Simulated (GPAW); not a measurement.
**Cost against accuracy in the optics of BaTiO3**

Settings are changed, step by step, from a base run on BaTiO3. The cell comes from an older database entry, whose edges can differ from later determinations, mostly by under a per cent.

Method: DFT, LDA, plane-wave PAW (GPAW data sets), scalar-relativistic, RPA, optical limit, in GPAW 26.7.0.

This is a report of a sequence of runs, with most program output left out.

The database entry behind the starting cell differs from later determinations by our own check (c/a about 0.6 % short), so it need not match the best structure at ambient conditions.

### 1. Set-up

Symmetry: P4mm, No. 99, tetragonal system. The conventional cell has a = 4.000 Å, b = 4.000 Å, c = 4.018 Å, α = 90.00°, β = 90.00°, γ = 90.00°. Nearest to Ba lie 12 O at 2.79 to 2.88 Å. Nearest to Ti lie 6 O at 1.89 to 2.13 Å. Nearest to O lie 2 Ti at 2.00 Å and 4 Ba at 2.79 to 2.88 Å. Nearest to O lie 2 Ti at 1.89 to 2.13 Å and 4 Ba at 2.83 Å. Farther neighbours and most contacts between anions are not listed.

Coordinates:

```cif
data_structure
_symmetry_space_group_name_H-M 'P4mm'
_symmetry_Int_Tables_number 99
_cell_length_a 3.9998
_cell_length_b 3.9998
_cell_length_c 4.0180
_cell_angle_alpha 90.000
_cell_angle_beta 90.000
_cell_angle_gamma 90.000
_cell_volume 64.28
loop_
_atom_site_label
_atom_site_type_symbol
_atom_site_symmetry_multiplicity
_atom_site_Wyckoff_symbol
_atom_site_fract_x
_atom_site_fract_y
_atom_site_fract_z
_atom_site_occupancy
Ba1 Ba 1 a 0.00000 0.00000 0.00000 1
Ti1 Ti 1 b 0.50000 0.50000 0.49000 1
O1 O 2 c 0.00000 0.50000 0.51700 1
O2 O 1 b 0.50000 0.50000 0.01900 1
```

### 2. Bands for the response

The response needs many more empty bands than the density does.

This step: DFT, LDA, plane-wave PAW (GPAW data sets), scalar-relativistic, bands at fixed density (GPAW 26.7.0).

Input file nscf.py:

```python
from ase.dft.bandgap import bandgap
from gpaw import GPAW, FermiDirac

calc = GPAW('gs.gpw').fixed_density(kpts={'size': (8, 8, 8), 'gamma': True}, nbands=74, convergence={'bands': 68},
                                    occupations=FermiDirac(0.001), txt='nscf.txt')
print('gap (eV)', bandgap(calc, output=None)[0])
print('direct gap (eV)', bandgap(calc, direct=True, output=None)[0])
print('top band over the Fermi level (eV)', min(calc.get_eigenvalues(kpt=k)[67] for k in range(len(calc.get_ibz_k_points()))) - calc.get_fermi_level())
calc.write('full.gpw', mode='all')
```

Run with:

```bash
$ OMP_NUM_THREADS=1 python nscf.py
```

Wall time 4.3 min (1 thread of Arm Neoverse V2, shared host); peak memory 0.34 GiB.

Read-outs, printed or worked out from the files:

* gap on the k-mesh: 1.723 eV
* direct gap on the mesh: 2.002 eV

### 3. Dielectric function, RPA

Transitions between filled and empty bands, summed over the zone, give the optical response, so mesh, band count and broadening shape it.

The induced potential is part of this response.

This step: DFT, LDA, plane-wave PAW (GPAW data sets), scalar-relativistic, RPA, optical limit (GPAW 26.7.0).

Input file df.py:

```python
from gpaw.response.df import DielectricFunction

df = DielectricFunction('full.gpw', frequencies={'type': 'nonlinear', 'domega0': 0.03, 'omega2': 8},
                        ecut=50,
                        eta=0.15,
                        nbands=68,
                        txt='df.txt')
for direction in ['x', 'z']:
    df.get_dielectric_function(xc='RPA', direction=direction, filename=f'df_{direction}.csv')
```

Run with:

```bash
$ OMP_NUM_THREADS=1 python df.py
```

Elapsed: 30 s, on 1 thread; peak memory 0.37 GiB.

This step gave:

| Item | Value |
| --- | --- |
| electronic dielectric constant ε∞, mean over x, y and z (by symmetry where fewer were run) | 6.049 |
| main peak of Im epsilon, first axis | 4.048 eV |

Values under the direct gap are tails of Lorentzian lines. The Im ε by photon energy; read off at these points:

```csv
photon energy (eV),E ∥ x,E ∥ z
0.000,0,0
0.250,0.0177,0.0128
0.500,0.0365,0.0263
0.750,0.0581,0.0412
1.000,0.0849,0.0586
1.250,0.121,0.0801
1.500,0.178,0.109
1.750,0.293,0.152
2.000,0.640,0.232
2.250,1.05,0.435
2.500,1.90,0.792
2.750,2.83,1.45
3.000,3.52,2.08
3.250,4.11,2.67
3.500,5.24,4.30
3.750,5.40,4.77
4.000,7.33,6.39
4.068,7.42,6.42
4.250,6.96,6.00
4.500,5.51,5.72
4.750,4.11,4.64
5.000,3.72,4.12
5.250,3.34,3.67
5.500,2.81,3.23
5.750,2.61,3.31
6.000,3.21,3.14
6.250,3.19,3.58
6.500,3.34,3.75
6.750,3.79,3.77
7.000,4.46,4.68
7.250,4.90,5.47
7.500,4.51,5.12
7.750,3.87,4.35
8.000,3.95,4.18
8.250,4.61,4.95
8.500,4.41,4.72
8.750,4.48,4.67
8.959,4.71,5.10
9.000,4.70,5.13
9.250,3.96,4.15
9.500,3.64,3.80
9.750,3.82,3.92
10.000,3.67,3.66
10.250,3.61,3.45
10.500,3.76,3.62
10.750,2.90,2.78
11.000,2.64,2.61
11.250,2.65,2.68
11.500,2.34,2.27
11.750,2.24,2.19
12.000,1.77,1.82
12.250,1.48,1.54
12.500,1.33,1.32
12.750,1.08,1.11
13.000,0.960,0.953
13.250,0.886,0.901
13.500,0.824,0.869
13.750,0.907,0.936
```

### 4. Scissors of 0.4 eV

The gap is opened by hand; the transitions move up and the static response falls.

Edit df.py of step 3 so:

```diff
@@ -6,2 +6,3 @@
                         nbands=68,
+                        eshift=0.4,
                         txt='df.txt')
```

Run with:

```bash
$ OMP_NUM_THREADS=1 python df.py
```

It took 30 s on 1 thread; peak memory 0.37 GiB.

This step gave:

| Quantity | Value |
| --- | --- |
| electronic dielectric constant ε∞, mean over x, y and z (by symmetry where fewer were run) | 5.721 |
| main peak of Im epsilon, first axis | 4.448 eV |

The runs together, line E ∥ x. Table of Im ε, E ∥ x by photon energy; read off at these points:

```
photon energy (eV)  base run  scissors of 0.4 eV
             0.000         0                   0
             0.250    0.0177              0.0129
             0.500    0.0365              0.0264
             0.750    0.0581              0.0413
             1.000    0.0849              0.0587
             1.250     0.121              0.0801
             1.500     0.178               0.108
             1.750     0.293               0.150
             2.000     0.640               0.220
             2.250      1.05               0.395
             2.500      1.90               0.810
             2.750      2.83                1.31
             3.000      3.52                2.26
             3.250      4.11                3.10
             3.500      5.24                3.70
             3.750      5.40                4.75
             4.000      7.33                5.05
             4.068      7.42                5.05
             4.250      6.96                6.22
             4.500      5.51                7.35
             4.750      4.11                6.52
             5.000      3.72                4.83
             5.250      3.34                3.82
             5.500      2.81                3.68
             5.750      2.61                3.04
             6.000      3.21                2.78
             6.250      3.19                2.77
             6.500      3.34                3.23
             6.750      3.79                3.26
             7.000      4.46                3.47
             7.250      4.90                4.13
             7.500      4.51                4.59
             7.670      4.03                4.93
             7.750      3.87                4.86
             8.000      3.95                4.22
             8.250      4.61                3.84
             8.500      4.41                4.21
             8.750      4.48                4.54
             8.959      4.71                4.40
             9.000      4.70                4.38
             9.250      3.96                4.65
             9.500      3.64                4.52
             9.750      3.82                3.70
            10.000      3.67                3.71
            10.250      3.61                3.82
            10.500      3.76                3.58
            10.750      2.90                3.81
            11.000      2.64                3.37
            11.250      2.65                2.69
            11.500      2.34                2.65
            11.750      2.24                2.56
            12.000      1.77                2.33
            12.250      1.48                2.03
            12.500      1.33                1.64
            12.750      1.08                1.43
            13.000     0.960                1.23
            13.250     0.886                1.02
            13.500     0.824               0.920
            13.750     0.907               0.858
```

ε∞ goes from 6.05 to 5.72 and the main peak goes from 4.05 to 4.45 eV, at about the same cost with the bands' step included (this step alone took 30 s, against 30 s).

### 5. Scissors of 0.8 eV

A scissors shift moves all empty bands up rigidly, as a cheap stand-in for the quasiparticle correction.

Edit df.py of step 4 so:

```diff
@@ -6,3 +6,3 @@
                         nbands=68,
-                        eshift=0.4,
+                        eshift=0.8,
                         txt='df.txt')
```

Run with:

```bash
$ OMP_NUM_THREADS=1 python df.py
```

It took 30 s on 1 thread; peak memory 0.37 GiB.

Read-outs, printed or worked out from the files:

- electronic dielectric constant ε∞, mean over x, y and z (by symmetry where fewer were run): 5.443
- main peak of Im epsilon, first axis: 4.849 eV

The runs together, line E ∥ x. Table of Im ε, E ∥ x by photon energy; read off at these points:

```
photon energy (eV)  base run  scissors of 0.8 eV
              0.00         0                   0
              0.50    0.0365              0.0199
              1.00    0.0849              0.0432
              1.50     0.178              0.0752
              2.00     0.640               0.130
              2.50      1.90               0.274
              3.00      3.52               0.957
              3.50      5.24                2.65
              4.00      7.33                3.92
              4.07      7.42                4.23
              4.50      5.51                5.16
              4.84      3.82                7.44
              5.00      3.72                7.10
              5.50      2.81                4.31
              6.00      3.21                3.51
              6.50      3.34                2.67
              7.00      4.46                3.20
              7.27      4.93                3.33
              7.50      4.51                3.68
              8.00      3.95                4.81
              8.09      4.17                4.93
              8.50      4.41                3.96
              9.00      4.70                4.53
              9.50      3.64                4.41
             10.00      3.67                4.14
             10.50      3.76                3.79
             11.00      2.64                3.58
             11.50      2.34                3.04
             12.00      1.77                2.66
             12.50      1.33                2.32
             13.00     0.960                1.53
             13.50     0.824                1.13
```

ε∞ goes from 6.05 to 5.44 and the main peak goes from 4.05 to 4.85 eV, at about the same cost with the bands' step included (this step alone took 30 s, against 30 s).

### 6. Scissors of 1.2 eV

Edit df.py of step 5 so:

```diff
@@ -6,3 +6,3 @@
                         nbands=68,
-                        eshift=0.8,
+                        eshift=1.2,
                         txt='df.txt')
```

Run with:

```bash
$ OMP_NUM_THREADS=1 python df.py
```

It took 30 s on 1 thread; peak memory 0.37 GiB.

Numbers from this step:

* electronic dielectric constant ε∞, mean over x, y and z (by symmetry where fewer were run): 5.202
* main peak of Im epsilon, first axis: 5.250 eV

The runs together, line E ∥ x. Im ε, E ∥ x against photon energy; read off at these points:

```
photon energy (eV)  base run  scissors of 1.2 eV
              0.00         0                   0
              0.50    0.0365              0.0155
              1.00    0.0849              0.0331
              1.50     0.178              0.0557
              2.00     0.640              0.0892
              2.50      1.90               0.151
              3.00      3.52               0.352
              3.50      5.24                1.18
              4.00      7.33                2.99
              4.07      7.42                3.16
              4.50      5.51                4.43
              5.00      3.72                5.80
              5.27      3.27                7.44
              5.50      2.81                6.80
              6.00      3.21                3.97
              6.50      3.34                3.18
              7.00      4.46                2.66
              7.27      4.93                3.25
              7.50      4.51                3.23
              8.00      3.95                3.95
              8.50      4.41                4.92
              9.00      4.70                3.84
              9.50      3.64                4.61
             10.00      3.67                4.58
             10.50      3.76                3.82
             11.00      2.64                3.83
             11.50      2.34                3.71
             12.00      1.77                2.78
             12.50      1.33                2.62
             13.00     0.960                2.15
             13.50     0.824                1.45
```

ε∞ goes from 6.05 to 5.20 and the main peak goes from 4.05 to 5.25 eV, at about the same cost with the bands' step included (this step alone took 30 s, against 30 s).

### 7. Scissors of 1.6 eV

Edit df.py of step 6 so:

```diff
@@ -6,3 +6,3 @@
                         nbands=68,
-                        eshift=1.2,
+                        eshift=1.6,
                         txt='df.txt')
```

Run with:

```bash
$ OMP_NUM_THREADS=1 python df.py
```

Elapsed: 30 s, on 1 thread; peak memory 0.37 GiB.

Numbers from this step:

* electronic dielectric constant ε∞, mean over x, y and z (by symmetry where fewer were run): 4.990
* main peak of Im epsilon, first axis: 5.653 eV

The runs together, line E ∥ x. The Im ε, E ∥ x by photon energy; read off at these points:

```
photon energy (eV)  base run  scissors of 1.6 eV
              0.00         0                   0
              0.50    0.0365              0.0124
              1.00    0.0849              0.0262
              1.50     0.178              0.0430
              2.00     0.640              0.0660
              2.50      1.90               0.102
              3.00      3.52               0.175
              3.50      5.24               0.478
              4.00      7.33                1.49
              4.07      7.42                1.79
              4.50      5.51                3.26
              5.00      3.72                5.07
              5.50      2.81                6.70
              5.66      2.72                7.44
              6.00      3.21                6.21
              6.50      3.34                3.75
              7.00      4.46                2.96
              7.27      4.93                2.72
              7.50      4.51                2.96
              8.00      3.95                3.29
              8.50      4.41                4.27
              8.89      4.69                4.93
              9.00      4.70                4.76
              9.50      3.64                3.87
             10.00      3.67                4.48
             10.50      3.76                4.69
             11.00      2.64                3.65
             11.50      2.34                3.80
             12.00      1.77                3.88
             12.50      1.33                2.65
             13.00     0.960                2.48
             13.50     0.824                1.94
```

ε∞ goes from 6.05 to 4.99 and the main peak goes from 4.05 to 5.65 eV, at about the same cost with the bands' step included (this step alone took 30 s, against 30 s).

The most distinct maxima of the Im ε, E ∥ x (base run) lie at 4.07 and 7.27 eV, the highest at 4.07 eV. 

### 8. Scissors of 2 eV

Edit df.py of step 7 so:

```diff
@@ -6,3 +6,3 @@
                         nbands=68,
-                        eshift=1.6,
+                        eshift=2.0,
                         txt='df.txt')
```

Run with:

```bash
$ OMP_NUM_THREADS=1 python df.py
```

Wall time 30 s (1 thread); peak memory 0.37 GiB.

Read-outs, printed or worked out from the files:

| Item | Value |
| --- | --- |
| electronic dielectric constant ε∞, mean over x, y and z (by symmetry where fewer were run) | 4.803 |
| main peak of Im epsilon, first axis | 6.051 eV |

The runs together, line E ∥ x. Table of Im ε, E ∥ x by photon energy; read off at these points:

```
photon energy (eV)  base run  scissors of 2 eV
             0.000         0                 0
             0.250    0.0177           0.00502
             0.500    0.0365            0.0101
             0.750    0.0581            0.0155
             1.000    0.0849            0.0212
             1.250     0.121            0.0273
             1.500     0.178            0.0342
             1.750     0.293            0.0420
             2.000     0.640            0.0511
             2.250      1.05            0.0620
             2.500      1.90            0.0754
             2.750      2.83            0.0925
             3.000      3.52             0.116
             3.250      4.11             0.149
             3.500      5.24             0.203
             3.750      5.40             0.316
             4.000      7.33             0.662
             4.068      7.42             0.781
             4.250      6.96              1.07
             4.500      5.51              1.92
             4.750      4.11              2.85
             5.000      3.72              3.54
             5.250      3.34              4.15
             5.500      2.81              5.26
             5.750      2.61              5.43
             6.000      3.21              7.34
             6.073      3.24              7.43
             6.250      3.19              6.99
             6.500      3.34              5.54
             6.750      3.79              4.14
             7.000      4.46              3.74
             7.250      4.90              3.36
             7.500      4.51              2.82
             7.750      3.87              2.64
             8.000      3.95              3.21
             8.250      4.61              3.21
             8.500      4.41              3.35
             8.750      4.48              3.80
             8.959      4.71              4.41
             9.000      4.70              4.47
             9.250      3.96              4.90
             9.284      3.85              4.94
             9.500      3.64              4.51
             9.750      3.82              3.88
            10.000      3.67              3.96
            10.250      3.61              4.61
            10.500      3.76              4.42
            10.750      2.90              4.48
            11.000      2.64              4.69
            11.250      2.65              3.97
            11.500      2.34              3.65
            11.750      2.24              3.81
            12.000      1.77              3.67
            12.250      1.48              3.63
            12.500      1.33              3.78
            12.750      1.08              2.90
            13.000     0.960              2.65
            13.250     0.886              2.65
            13.500     0.824              2.35
            13.750     0.907              2.24
```

ε∞ goes from 6.05 to 4.80 and the main peak goes from 4.05 to 6.05 eV, at about the same cost with the bands' step included (this step alone took 30 s, against 30 s).

### 9. Cost and result

Times include the step that made the bands; memory is that of the last step alone.

Times are for 1 thread of Arm Neoverse V2, shared host. The series side by side:

| no. | run | electronic dielectric constant ε∞, mean over x, y and z (by symmetry where fewer were run) | main peak of Im epsilon, first axis (eV) | time | memory (GiB) |
| --- | --- | --- | --- | --- | --- |
| 1 | dielectric function, RPA | 6.049 | 4.048 | 4.8 min | 0.37 |
| 2 | scissors of 0.4 eV | 5.721 | 4.448 | 4.8 min | 0.37 |
| 3 | scissors of 0.8 eV | 5.443 | 4.849 | 4.8 min | 0.37 |
| 4 | scissors of 1.2 eV | 5.202 | 5.250 | 4.8 min | 0.37 |
| 5 | scissors of 1.6 eV | 4.990 | 5.653 | 4.8 min | 0.37 |
| 6 | scissors of 2 eV | 4.803 | 6.051 | 4.8 min | 0.37 |

### 10. Summary of results

- electronic dielectric constant ε∞, mean over x, y and z (by symmetry where fewer were run) (RPA): 6.05
- main peak of Im epsilon, first axis: 4.05 eV

ε∞ moves most in “scissors of 2 eV” (-21 %), “scissors of 1.6 eV” (-17 %) and “scissors of 1.2 eV” (-14 %). On the mesh the gap is 1.72 eV and the least direct gap 2.00 eV, so on this mesh the band edges lie at different points. Across the runs of step 9 the electronic dielectric constant ε∞, mean over x, y and z (by symmetry where fewer were run) runs from 4.80 (scissors of 2 eV) to 6.05 (dielectric function, RPA). Excitons and phonon-assisted transitions are missing; LDA gaps are as a rule too small, which pulls the onset down and ε∞ up. Spin-orbit coupling is left out although heavy atoms are present. The sum runs over mesh points, so small or evenly spaced maxima can still be ripples of the mesh. In this version of GPAW the matrix elements of the optical limit are incomplete, which can lower ε − 1 by up to a tenth where first-row anions or d states rule, and shift it by more in d metals.

[Machine, clock and banner lines and Python warnings are left out of the logs.]

[Logs are printed without paths, hosts, clocks, repeated set-up lines and the standing remarks that a program may print on its own settings, such as how far it seeks lower states.]

[Hosts, paths, dates, database ids (printed as entryN), source tags and the programs' standing remarks are cut or masked in the printed files.]
